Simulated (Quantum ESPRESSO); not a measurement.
## W (Tungsten): heat capacity C_V against temperature, fitted and tested on a withheld row

System: W (Tungsten), 1 W in the cell, space group Im-3m. Cell as run: a = 2.712, b = 2.712, c = 2.712 Å, angles 109.5, 109.5, 109.5°, 1 atoms. From the study “W (Tungsten): phonons and their coupling to the electrons”.

Method: DFT LDA, scalar-relativistic, plane waves, PseudoDojo norm-conserving pseudopotentials (Quantum ESPRESSO 7.5). Settings shared by all rows: cutoff 70 Ry, 16×16×16 k-mesh, Marzari-Vanderbilt occupations, smearing width 0.02 Ry, 4×4×4 q-mesh, acoustic sum rule “crystal”, DOS mesh 20×20×20. These are harmonic frequencies at zero temperature: anharmonic shifts and linewidths and thermal expansion are left out. Spin-orbit coupling is left out, which can matter for the heavy elements here.

Harmonic thermodynamic functions per atom, summed over the density of states scaled to three modes an atom; melting is ignored.

The table, with one value held back:

```
temperature (K)  heat capacity C_V (J/mol-atom/K)
              0                              0.00
             50                              5.84
            100                             16.03
            200                             22.17
            300                                 ?
            400                             24.21
            500                             24.47
            600                             24.61
            700                             24.70
            800                             24.76
            900                             24.80
           1000                             24.82
```

**Question.** What heat capacity C_V should the row at temperature = 300 K hold? Fit a suitable law to the other rows.

**Law.** At high temperature the harmonic heat capacity approaches 3R as C_V = 3R (1 − Θ²/20T² + b/T⁴), a parabola in 1/T², with Θ the second-moment Debye temperature. Only rows above 0.85 × 3R are used. In symbols, C_V = c0 + c1 w + c2 w², w = 10⁴/T², with heat capacity C_V in J/mol-atom/K.

**Fit.** Least squares on 8 rows gives c0 = 24.9431, c1 = -11.9639 and c2 = 3.4859.

```
temperature (K)         w  computed     fit  computed − fit
            200      0.25     22.17  22.170           0.000
            400    0.0625     24.21  24.209           0.001
            500      0.04     24.47  24.470           0.000
            600  0.027778     24.61  24.613          -0.003
            700  0.020408     24.70  24.700           0.000
            800  0.015625     24.76  24.757           0.003
            900  0.012346     24.80  24.796           0.004
           1000      0.01     24.82  24.824          -0.004
```

The intercept, 24.94, stands against 3R = 24.94 J/(mol K). From the linear term, Θ = √(−20 × 10⁴ c1 / c0) = 310 K.

**Prediction.** At temperature = 300 K, w = 0.11111, so the law predicts 23.657 J/mol-atom/K. The computed value is 23.66 J/mol-atom/K, within one unit of its last digit of the prediction. The row lies between fitted rows, so this is an interpolation. The miss is of the size of the rounding of the printed values.

Wall times in the study that this comes from, which may hold more runs than are used here (LDA, W, 1 atom, k-mesh 16×16×16, cutoff 70 Ry, q-mesh 4×4×4), on shared hosts:

| program | run | hardware | wall time |
| --- | --- | --- | --- |
| Quantum ESPRESSO's ph.x | phonons by linear response | 4 MPI ranks of Arm Neoverse V1 | 47 min |
| Quantum ESPRESSO's matdyn.x | phonon density of states, Eliashberg function | 1 thread of Arm Neoverse V1 | 40 s |

Each time is that of one step. Some steps read the files of earlier runs, which need not all be listed here.

[Host names and launcher messages were left out of these logs when they were recorded.]

[Logs are printed without paths, hosts, clocks, repeated set-up lines and the standing remarks that a program may print on its own settings, such as how far it seeks lower states.]

[Hosts, paths, dates, database ids (printed as entryN), source tags and the programs' standing remarks are cut or masked in the printed files.]
